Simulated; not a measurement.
# Angle-resolved view of the (111) face of CsCl-type YCu (slab Y6Cu5)

How far below the vacuum do the levels of the (111) face of CsCl-type YCu (slab Y6Cu5) lie, and where along the normal do they sit?

Main program and level: unnamed code; DFT, LDA, plane-wave PAW, default files, scalar-relativistic.

Report form: the programs' logs are mostly left out.

## 1. Starting point

It takes space group Pm-3m (No. 221, cubic). The conventional cell has a = 3.458 Å, b = 3.458 Å, c = 3.458 Å, α = 90.00°, β = 90.00°, γ = 90.00°. Y has 8 Cu at 2.99 Å nearest. Nearest to Cu lie 8 Y at 2.99 Å. Farther neighbours are not listed.

## 2. The crystal that the slab is cut from

The crystal itself, as given and without relaxation, is the reference for what the surface changes.

Contents of input.yaml:

```yaml
crystal:
  lattice:
    - [3.45811539, 0.0, 0.0]
    - [0.0, 3.45811539, 0.0]
    - [0.0, 0.0, 3.45811539]
  atoms:
    - { symbol: "Y", position: [0.0, 0.0, 0.0] }
    - { symbol: Cu, position: [0.5, 0.5, 0.5] }
kpoints:
  mp_grid: { grid: [12, 12, 12] }
scf:
  occupations: { method: fermi_dirac, width: 0.05 }
  n_extra_bands: 12
hamiltonian:
  xc: lda
  pseudopotentials: { kind: paw }
output:
  forces: true
  stress: true
  dos:
    projected: true
    de: 0.05
    e_range: [-30, 12]
    nscf_kmesh: { grid: [16, 16, 16] }
```

Started as:

```bash
$ dft run input.yaml --threads 4 --pin off --max-ram 14336MiB --backend cpu --events-out ev --progress --plain --runs-dir out
```

The job ended after 2.5 s (4 threads of Arm Neoverse V2, shared host; peak memory 0.38 GiB).

Numbers from this step:

- free energy: -10301.6881 eV
- energy at zero smearing: -10301.6832 eV
- smearing term TS: 0.009818 eV
- Fermi energy: 12.13 eV
- symmetry operations: 48
- pressure: -5.019 GPa
- zero of energy: Fermi level
- share of occupied states in no projected shell: 0.0097 of the occupied states in the window
- DOS at the Fermi level: 1.116 states/eV/cell

The spectra weight each projected shell by its atomic cross section (Dirac–Hartree–Slater) and angular factor, for linear light with the analyser at 30° from the polarisation. Broadening, on top of any smearing of the DOS itself: a Gaussian of 0.6 eV and a Lorentzian of 0.2 eV plus 0.03 times the binding energy (full widths), Fermi edge at 300 K. Curves are cut 10 eV under the photon energy, above any shell that the free atom's threshold puts out of reach, or at the lower edge of the window: 11.2 eV at 21.2 eV, 24.4 eV at 60 eV, 24.4 eV at 400 eV, 24.4 eV at 1486.7 eV and 24.4 eV at 8047.8 eV. Dipole terms alone, which is rough above 3 keV; no background, satellites or final-state effects.

How the area divides among the shells (%):

```tsv
shell	21.2 eV	60 eV	400 eV	1486.7 eV	8047.8 eV
Y 5s	0.3	0.3	0.3	0.9	3.7
Y 4p	0.0	11.4	19.3	61.7	86.5
Y 4d	66.4	1.5	4.1	4.1	1.0
Cu 4s	0.3	0.4	0.5	1.5	4.9
Cu 3d	32.8	86.3	75.7	31.5	3.8
```

Cross sections used, in Mb an electron:

```tsv
shell	21.2 eV	60 eV	400 eV	1486.7 eV	8047.8 eV
Y 5s	0.034	0.025	0.0018	2.0e-4	6.6e-6
Y 4p	-	0.17	0.020	0.0021	2.9e-5
Y 4d	4.2	0.040	0.012	4.0e-4	1.0e-6
Cu 4s	0.027	0.028	0.0027	2.8e-4	7.6e-6
Cu 3d	0.80	1.0	0.051	8.0e-4	1.0e-6
```

At this lattice the functional leaves a pressure of -5.0 GPa, which narrows the bands against the functional's own equilibrium. At the Fermi level the DOS is 1.12 states/eV a cell, and on the broadened curves Y 4d holds 69 % of the total there.

## 3. Relaxation

System of this step: Y6Cu5. The cell holds 11 atoms: 6 Y and 5 Cu. Its edges and angles: a = 4.891 Å, b = 4.891 Å, c = 25.983 Å, α = 90.0°, β = 90.0°, γ = 60.0°. It derives from YCu. How the cell was made: not stoichiometric; both faces alike. Regions: L1, 1 atom (1 Y); L2, 1 atom (1 Cu); L3, 1 atom (1 Y); mid, 3 atoms (2 Y and 1 Cu); rest, 5 atoms (3 Cu and 2 Y). Vacuum lies along c.

The cut or typed positions aren't at rest, and spectra shift with geometry, so the relaxation comes first. 4 atoms are held to stand for the bulk.

Contents of input.yaml:

```yaml
crystal:
  lattice:
    - [4.8905136848, 0.0, 0.0]
    - [2.4452568424, 4.2353090886, 0.0]
    - [0.0, 0.0, 25.9827192565]
  atoms:
    - { symbol: "Y", position: [1.0, 0.0, 0.69210305] }
    - { symbol: Cu, position: [0.333333333, 0.333333333, 0.65368244] }
    - { symbol: "Y", position: [0.666666667, 0.666666667, 0.61526183] }
    - { symbol: Cu, position: [1.0, 0.0, 0.57684122] }
    - { symbol: "Y", position: [0.333333333, 0.333333333, 0.53842061] }
    - { symbol: Cu, position: [0.666666667, 0.666666667, 0.5] }
    - { symbol: "Y", position: [1.0, 0.0, 0.46157939] }
    - { symbol: Cu, position: [0.333333333, 0.333333333, 0.42315878] }
    - { symbol: "Y", position: [0.666666667, 0.666666667, 0.38473817] }
    - { symbol: Cu, position: [1.0, 0.0, 0.34631756] }
    - { symbol: "Y", position: [0.333333333, 0.333333333, 0.30789695] }
kpoints:
  mp_grid: { grid: [6, 6, 1] }
scf:
  occupations: { method: fermi_dirac, width: 0.05 }
  n_extra_bands: 10
hamiltonian:
  xc: lda
  pseudopotentials: { kind: paw }
output:
  forces: true
  write_potential: true
  volumetric_format: []
relax:
  f_tol: 0.03
  max_steps: 45
  constraints: [{ sites: [3, 4, 5, 6] }]
```

Run time: 40 s. Hardware: 4 threads; peak memory 1.3 GiB; 2.6 min of CPU time.

The steps of the relaxation:

```tsv
step	energy less that of the first step (eV)	largest force component (eV/Å)
1	0.0000	0.6106
2	-0.2028	0.1669
3	-0.2309	0.0749
4	-0.2331	0.0244
```

The atoms that moved most (Å):

```tsv
atom	dx	dy	dz	length
Y1	0.000	0.000	-0.247	0.247
Y11	0.000	0.000	0.241	0.241
Cu2	0.000	0.000	-0.202	0.202
Cu10	0.000	0.000	0.200	0.200
Y3	0.000	0.000	-0.137	0.137
Y9	0.000	0.000	0.135	0.135
Cu8	0.000	0.000	-0.007	0.007
```

This step gave:

* free energy: -55250.9819 eV
* energy at zero smearing: -55250.9441 eV
* smearing term TS: 0.07553 eV
* Fermi energy: 3.776 eV
* symmetry operations: 6
* work function, upper face: 2.763 eV
* work function, lower face: 2.763 eV

The relaxation ends 21 meV an atom lower, with a largest force component of 0.024 eV/Å on the free atoms.

## 4. Layer-resolved bands, DOS and potential

This is the main run. States are solved along the surface zone's path and weighed by where they lie along the normal, since photoemission sees the top layers.

Contents of input.yaml:

```yaml
crystal:
  lattice:
    - [4.8905136848, 0.0, 0.0]
    - [2.4452568424, 4.2353090886, 0.0]
    - [0.0, 0.0, 25.9827192565]
  atoms:
    - { symbol: "Y", position: [1.0, 0.0, 0.6825896934] }
    - { symbol: Cu, position: [0.3333333333, 0.3333333333, 0.6459232457] }
    - { symbol: "Y", position: [0.6666666667, 0.6666666667, 0.6099737104] }
    - { symbol: Cu, position: [1.0, 0.0, 0.57684122] }
    - { symbol: "Y", position: [0.3333333333, 0.3333333333, 0.53842061] }
    - { symbol: Cu, position: [0.6666666667, 0.6666666667, 0.5] }
    - { symbol: "Y", position: [1.0, 0.0, 0.46157939] }
    - { symbol: Cu, position: [0.3333333333, 0.3333333333, 0.4228757809] }
    - { symbol: "Y", position: [0.6666666667, 0.6666666667, 0.3899212809] }
    - { symbol: Cu, position: [1.0, 0.0, 0.3540342003] }
    - { symbol: "Y", position: [0.3333333333, 0.3333333333, 0.317179666] }
kpoints:
  mp_grid: { grid: [12, 12, 1] }
scf:
  occupations: { method: fermi_dirac, width: 0.05 }
  n_extra_bands: 15
hamiltonian:
  xc: lda
  pseudopotentials: { kind: paw }
output:
  forces: true
  write_potential: true
  volumetric_format: []
  dos:
    projected: true
    de: 0.05
    e_range: [-30, 12]
    method: { smearing: { sigma: 0.15, scheme: gaussian } }
  eigenstates:
    kpoints:
      - [-0.33333333, 0.33333333, 0.0]
      - [-0.375, 0.3125, 0.0]
      - [-0.41666667, 0.29166667, 0.0]
      - [-0.45833333, 0.27083333, 0.0]
      - [0.5, 0.25, 0.0]
      - [0.45833333, 0.22916667, 0.0]
      # [... 30 more points ...]
      - [-0.375, 0.25, 0.0]
      - [-0.35416667, 0.29166667, 0.0]
    e_range: [-8.0, 4.0]
    unfold:
      supercell_matrix: [[1, 0, 0], [0, 1, 0], [0, 0, 1]]
      layers:
        axis: 3
        edges: [0.163231, 0.406398, 0.410702, 0.589067, 0.593407, 0.836538]
```

Wall time 1.8 min (4 threads); peak memory 2.3 GiB.

This step gave:

| Quantity | Value |
| --- | --- |
| free energy | -55250.9912 eV |
| energy at zero smearing | -55250.9590 eV |
| smearing term TS | 0.06445 eV |
| Fermi energy | 3.779 eV |
| share of occupied states in no projected shell | 0.0105 of the occupied states in the window |
| DOS at the Fermi level | 8.250 states/eV/cell |
| work function, upper face | 2.752 eV |
| work function, lower face | 2.752 eV |

A(k,E), total over k along the path and E. Zero: Fermi level.

Values in eV⁻¹, 12 rows by 16 columns, each cell a mean:
```
 5.7  6.8  6.1  4.5  2.8  1.1  0.6  0.7  1.8  3.6  4.8  6.8  8.4  8.3  7.3  6.1
 8.4  7.6  7.4  7.4  6.9  6.4  6.4  6.4  6.5  6.8  7.2  6.0  4.6  5.1  6.6  7.9
 3.7  4.0  3.8  3.9  4.6  5.3  5.6  5.5  5.2  4.5  5.4  7.6  8.9  7.4  5.1  3.8
 2.9  3.6  4.5  4.9  4.2  2.8  2.6  2.7  3.2  4.9  3.9  1.9  1.5  2.6  3.5  2.8
 3.5  2.7  2.2  2.2  2.6  4.0  4.4  4.3  3.5  2.3  1.6  0.7  0.6  0.6  1.5  3.4
 6.4  5.4  5.0  4.8  4.5  4.1  3.4  3.7  4.4  4.6  5.1  5.7  5.7  6.2  6.1  6.6
23.0 24.6 25.1 26.0 25.8 25.5 26.0 25.8 25.5 25.9 25.2 24.7 23.4 23.5 23.3 22.7
 6.6  5.8  4.7  3.4  3.3  3.7  3.6  3.7  3.5  3.2  3.5  5.7  7.4  7.6  6.9  6.6
 0.3  0.9  1.7  1.6  1.2  0.5  0.3  0.4  0.8  1.4  1.8  1.5  0.4  0.3  0.3  0.3
 0.1  0.1  0.2  1.1  1.3  1.3  1.3  1.3  1.4  1.3  0.6  0.1  0.1  0.1  0.1  0.1
 0.1  0.1  0.1  0.1  0.2  1.0  1.2  1.2  0.6  0.1  0.1  0.1  0.1  0.1  0.1  0.1
 0.0  0.0  0.0  0.0  0.0  0.1  0.1  0.1  0.0  0.0  0.0  0.0  0.0  0.0  0.0  0.0
```
Columns: k along the path (Å⁻¹) from 0 to 2.03; rows upwards: E (eV) from -7.7 to 1.92.

A(k,E), top over k along the path and E. Zero: Fermi level.

Ten even steps from '0' (0.0 eV⁻¹) to '9' (8.0 eV⁻¹), each cell a mean:
```
112223221100000012222223222211
222221000000000000012233332222
332223332100000022322111112223
433222234566666543222223233334
011111111111211111112333332100
110011111000000011222111111111
011111111111111111100000001000
100011112211111222100000000111
011000000001110000000000000000
000000000000100000000100111000
222111111111111111122222222222
888888888899999888888888888888
444555555544444455555444444444
222111111000000001111122222222
000000000000000000000001110000
000000000000000000000000000000
000000000000000000000000000000
000000000000000000000000000000
000000000000000000000000000000
000000000000000000000000000000
000000000000000000000000000000
000000000000000000000000000000
```
Columns: k along the path (Å⁻¹) from 0 to 2.03; rows upwards: E (eV) from -7.7 to 1.92.

A(k,E), middle over k along the path and E. Zero: Fermi level.

Ten even steps from '_' (0.0 eV⁻¹) to '@' (17.1 eV⁻¹), each cell a mean:
```
____............__________________......................____
::::......____________________________________........::::::
::::........________________________________________....::::
______........::::::::::::::::::::::::::::::::::::::....____
____________________............__________..........________
__________......__________________..........________________
____............__________________....______________..______
..______________......______......______________________....
________________________....________________________________
____________..__________________________..............______
----::::::............................::..::::....::::::----
####%%%%%%%%%%%%%%%%@@@@@@@@@@%%%%%%%%%%%%%%%%%%%%%%%%%%####
++++++++++**********++++++++++************++++======++====++
::::::..........__________________..........::::::::::::::::
____________________________________________..........______
____________________________________________________________
____________________________________________________________
____________________________________________________________
____________________________________________________________
____________________________________________________________
____________________________________________________________
____________________________________________________________
```
Columns: k along the path (Å⁻¹) from 0 to 2.03; rows upwards: E (eV) from -7.7 to 1.92.

Peaks of A(k,E) at the labelled points: for each region the eleven nearest the zero at most, each over 6 % of that point's highest, and the highest may be left out; weight and spread sum the levels within three half widths or 0.3 eV, so near peaks share levels. Peaks of the spectral function, the first 40 of 90 rows:

```tsv
point	weight on	E (eV)	A (1/eV)	weight near the peak	rms spread of levels (eV)
K	total	-1.78	6.835	1	0
K	total	-1.42	13.12	2	0.001
K	total	-1.04	6.699	1	0
K	total	-0.44	13.05	2	0.001
K	total	0.26	9.065	4	0.079
K	total	0.34	10.82	4	0.079
K	total	0.42	14.71	4	0.079
K	total	0.88	19.47	5	0.115
K	total	1.12	14.89	6	0.144
K	total	1.22	9.531	5	0.14
K	total	1.42	13.86	3	0.09
K	top	-1.78	1.86	0.275	0
K	top	-1.42	3.153	0.478	0.001
K	top	-1.04	2.002	0.302	0
K	top	-0.44	3.897	0.596	0.001
K	top	0.26	3.876	1.702	0.078
K	top	0.34	4.757	1.702	0.078
K	top	0.42	5.982	1.702	0.078
K	top	0.88	5.159	1.398	0.118
K	top	1.12	4.296	1.496	0.13
K	top	1.42	3.582	0.618	0.069
K	top	1.84	2.809	1.533	0.093
K	middle	-1.78	2.963	0.428	0
K	middle	-1.42	6.584	1.009	0.001
K	middle	-1.04	2.54	0.373	0
K	middle	-0.44	4.994	0.767	0.001
K	middle	0.42	2.612	0.554	0.08
K	middle	0.88	8.874	2.106	0.111
K	middle	1.12	5.885	2.904	0.155
K	middle	1.24	6.249	2.417	0.129
K	middle	1.42	6.301	1.698	0.095
K	middle	1.84	1.9	0.861	0.099
Γ	total	-2.06	6.969	1	0
Γ	total	-1.6	16.73	3	0.022
Γ	total	-0.94	12.8	2	0
Γ	total	0.08	14.74	4	0.083
Γ	total	0.2	11.66	8	0.147
Γ	total	0.26	12.05	8	0.147
Γ	total	0.42	23.64	8	0.124
Γ	total	0.56	15.44	7	0.099
```

The DOS has structure finer than the step of the table below, so its rows give means over 1 eV, whole bins alone (the curve runs from -25.5 to 1.68 eV). Peaks (eV: height): total -23.5: 38.4, -22.4: 42.6, -3.2: 78.6, 0.5: 21.0; Cu 3d -3.2: 74.0; Y 4d -3.5: 3.62, 0.5: 17.6; Y 5s -4.1: 1.22, -3.5: 0.884, -1.2: 1.81, -0.6: 1.36; Cu 4s -4.1: 2.62, -2.5: 1.87, -1.1: 0.485.

* holds the states left over by the projection beside any projected weight of its own, shared among the starred shells. Table of DOS by E, zero at the Fermi level; means over each step; 7 of 8 lines; values in states/eV/cell:

```tsv
E (eV)	total	Cu 3d	Y 4d	Y 5s	Cu 4s	Y 5p*	Cu 4p*
-25	0	0	0	0	0	0	0
-24	5.45	0.00676	0.0208	0.0103	0.0255	0	8.3e-5
-23	19.6	0.0354	0.133	0.0632	0.126	0	4.6e-4
-22	10.9	0.0183	0.0591	0.0272	0.0179	0	1.8e-4
-21	0	0	0	0	0	0	0
-20	0	0	0	0	0	0	0
-19	0	0	0	0	0	0	0
-18	0	0	0	0	0	0	0
-17	0	0	0	0	0	0	0
-16	0	0	0	0	0	0	0
-15	0	0	0	0	0	0	0
-14	0	0	0	0	0	0	0
-13	0	0	0	0	0	0	0
-12	0	0	0	0	0	0	0
-11	0	0	0	0	0	0	0
-10	0	0	0	0	0	0	0
-9	0	0	0	0	0	0	0
-8	0	0	0	0	0	0	0
-7	0.00526	0	2.4e-5	0.00304	0.00214	4.8e-5	4.9e-6
-6	0.660	0.00247	0.0111	0.360	0.273	0.0124	9.6e-4
-5	1.84	0.0801	0.150	0.784	0.762	0.0555	0.00431
-4	14.0	8.87	2.33	0.873	1.75	0.150	0.0215
-3	41.1	37.2	2.19	0.655	0.935	0.165	0.0477
-2	4.16	1.38	1.51	0.603	0.555	0.0697	0.0396
-1	7.04	0.575	4.27	1.40	0.265	0.306	0.227
0	11.7	0.712	8.67	0.768	0.288	0.687	0.536
1	11.1	0.384	8.71	0.538	0.235	0.700	0.553
```

Sums over each group's atoms; a table of it gives point samples, which can step over narrow peaks. DOS of the group against E, zero at the Fermi level; 7 of 18 lines; values in states/eV:

```tsv
E (eV)	other layers: Cu 3d	layer 2: Cu 3d	middle: Cu 3d	other layers: Y 4d	middle: Y 4d	layer 1: Y 4d	layer 3: Y 4d
-24	1.5e-4	2.7e-5	0	2.2e-4	6.0e-5	1.0e-5	1.9e-4
-23	0.00635	0.00152	0.00313	0.0134	0.0141	0.00368	0.00975
-22	0.00132	3.8e-4	4.9e-4	0.00167	0.00126	7.8e-4	9.2e-4
-21	0	0	0	0	0	0	0
-20	0	0	0	0	0	0	0
-19	0	0	0	0	0	0	0
-18	0	0	0	0	0	0	0
-17	0	0	0	0	0	0	0
-16	0	0	0	0	0	0	0
-15	0	0	0	0	0	0	0
-14	0	0	0	0	0	0	0
-13	0	0	0	0	0	0	0
-12	0	0	0	0	0	0	0
-11	0	0	0	0	0	0	0
-10	0	0	0	0	0	0	0
-9	0	0	0	0	0	0	0
-8	0	0	0	0	0	0	0
-7	0	0	0	0	0	0	0
-6	7.0e-4	3.9e-4	1.7e-4	0.00329	0.00114	0.00193	0.00135
-5	0.0311	0.0123	0.0133	0.0407	0.0483	0.0172	0.0234
-4	3.00	0.512	0.653	0.723	1.14	0.230	0.495
-3	26.0	9.58	8.57	0.497	0.699	0.242	0.252
-2	0.359	0.0721	0.0898	0.342	0.353	0.153	0.188
-1	0.358	0.0904	0.166	1.48	1.41	0.648	0.834
0	0.341	0.111	0.0893	2.43	1.61	1.55	0.868
1	0.186	0.0551	0.0499	3.04	1.69	2.00	1.03
```

Simulated valence spectra by photon energy, shown to 13 eV, since a deeper line would dwarf them at some energies; the 100 % can be that line's tail at the edge; this run's widths, added to any smearing of the DOS itself: Gaussian 0.15 eV, Lorentzian 0.1 eV. Table of intensity by binding energy, zero at the Fermi level; values in % of the maximum within 13 eV:

```tsv
binding energy (eV)	21.2 eV	60 eV	150 eV	1486.7 eV	9251.7 eV
-1	0.723	0.0900	0.0875	0.148	0.642
0	33.6	1.08	0.936	3.45	17.1
1	51.3	2.01	1.81	6.12	43.1
2	15.3	2.12	2.08	3.57	23.3
3	63.8	66.3	66.4	67.0	80.8
4	34.5	8.97	9.05	13.2	81.7
5	2.73	0.720	0.660	1.86	36.0
6	0.557	0.237	0.214	0.687	15.3
7	0.190	0.0944	0.0936	0.129	0.782
8	0.118	0.0585	0.0578	0.0827	0.429
9	0.0815	0.0402	0.0395	0.0625	0.343
10	0.0601	0.0297	0.0288	0.0524	0.318
11	0.0463	0.0232	0.0221	0.0477	0.323
12	-	0.0189	0.0176	0.0467	0.350
```

Maxima picked by a test of local sharpness, so broad peaks and shoulders can be missing; peaks within 0.45 eV of a curve's cut are left out. Valence peaks, by row:

```tsv
photon energy (eV)	binding energy (eV)	height (% of the maximum within 13 eV)	main shell	its share (%)
21.2	3.25	100	Cu 3d	64.32
21.2	2.45	29.83	Y 4d	79.25
21.2	0.3	63.1	Y 4d	98.01
60	23.5	18.2	Y 4p	99.46
60	22.5	12.77	Y 4p	98.69
60	3.2	100	Cu 3d	99.44
150	23.5	6.306	Y 4p	98.64
150	22.5	5.845	Y 4p	97.36
150	3.2	100	Cu 3d	99.58
1487	23.5	158.6	Y 4p	99.81
1487	22.5	193.8	Y 4p	99.73
1487	3.2	100	Cu 3d	96.55
1487	0.4	6.725	Y 4d	68.03
9252	23.5	1630	Y 4p	99.74
9252	22.5	2054	Y 4p	99.7
9252	5	36.16	Cu 4s	50.83
9252	4.1	84.06	Cu 4s	64.37
9252	3.2	100	Cu 3d	68.68
9252	2.6	62.26	Cu 4s	58.34
9252	1.15	50.03	Y 5s	67.67
9252	0.55	40.99	Y 5s	63.74
```

The planar mean, electrostatic potential oscillates, so the rows of the table below give means over windows of 1 Å about each position, cut where the curve ends. Its maxima inside the range that stand out by 2 % of the span (Å: eV): 9.2: -7.51, 10.1: -7.22, 12.0: -6.66, 13.0: -6.80, 14.0: -6.68, 15.9: -7.20, 16.7: -7.53. Its minima: 8.8: -8.10, 9.5: -7.90, 10.7: -8.56, 12.6: -7.28, 13.4: -7.28, 15.3: -8.55, 16.5: -7.90, 17.2: -8.14.

From the Fermi level. Table of planar mean, electrostatic potential by z; means over each step:

```tsv
z (Å)	planar mean, electrostatic potential (eV)
0	2.75
1	2.75
2	2.75
3	2.75
4	2.75
5	2.72
6	2.49
7	0.978
8	-5.16
9	-7.78
10	-7.67
11	-7.94
12	-6.95
13	-7.07
14	-6.98
15	-7.97
16	-7.64
17	-7.80
18	-5.02
19	1.06
20	2.50
21	2.72
22	2.75
23	2.75
24	2.75
25	2.75
```

Shapes are the site's partial DOS without matrix elements, which overweights lines from ligand s bands. The intensity by emission energy less the core level's binding energy, zero at the Fermi level; read off at these points; values in % of the unpolarised maximum:

```tsv
emission energy less the core level's binding energy (eV)	Y L-beta2	Cu L-alpha
-25.50	0.479	0.0307
-25.00	0.621	0.0335
-24.50	0.883	0.0389
-24.00	1.37	0.0557
-23.50	2.07	0.0887
-23.00	2.77	0.117
-22.50	2.96	0.150
-22.00	2.18	0.0911
-21.50	1.36	0.0569
-21.00	0.923	0.0507
-20.50	0.719	0.0504
-20.00	0.620	0.0519
-19.50	0.571	0.0543
-19.00	0.551	0.0572
-18.50	0.547	0.0606
-18.00	0.554	0.0646
-17.50	0.570	0.0690
-17.00	0.593	0.0739
-16.50	0.622	0.0795
-16.00	0.658	0.0857
-15.50	0.700	0.0928
-15.00	0.748	0.101
-14.50	0.805	0.110
-14.00	0.869	0.120
-13.50	0.944	0.132
-13.00	1.03	0.146
-12.50	1.13	0.162
-12.00	1.25	0.181
-11.50	1.39	0.204
-11.00	1.55	0.231
-10.50	1.75	0.264
-10.00	1.99	0.305
-9.50	2.29	0.356
-9.00	2.67	0.422
-8.50	3.15	0.507
-8.00	3.78	0.620
-7.50	4.65	0.778
-7.00	5.90	1.01
-6.50	7.78	1.35
-6.00	10.8	1.93
-5.50	16.0	2.99
-5.00	25.2	5.33
-4.50	40.4	12.1
-4.00	58.4	34.8
-3.50	69.1	85.8
-3.22	70.0	99.6
-3.00	69.0	86.8
-2.50	67.4	35.6
-2.00	71.4	13.0
-1.50	84.1	6.42
-1.00	97.8	4.42
-0.72	99.9	3.74
-0.50	96.6	3.29
0.00	73.6	2.16
0.50	44.2	1.26
1.00	25.7	0.881
```

(Continued in part 2 of 2.)

[Logs are printed without paths, hosts, clocks, repeated set-up lines and the standing remarks that a program may print on its own settings, such as how far it seeks lower states.]

[Hosts, paths, dates, database ids (printed as entryN), source tags and the programs' standing remarks are cut or masked in the printed files.]

[Maps of the electrostatic potential energy from the program leave out the sawtooth potential of an applied field or a dipole correction, so their vacuum need not be flat; work functions include it.]
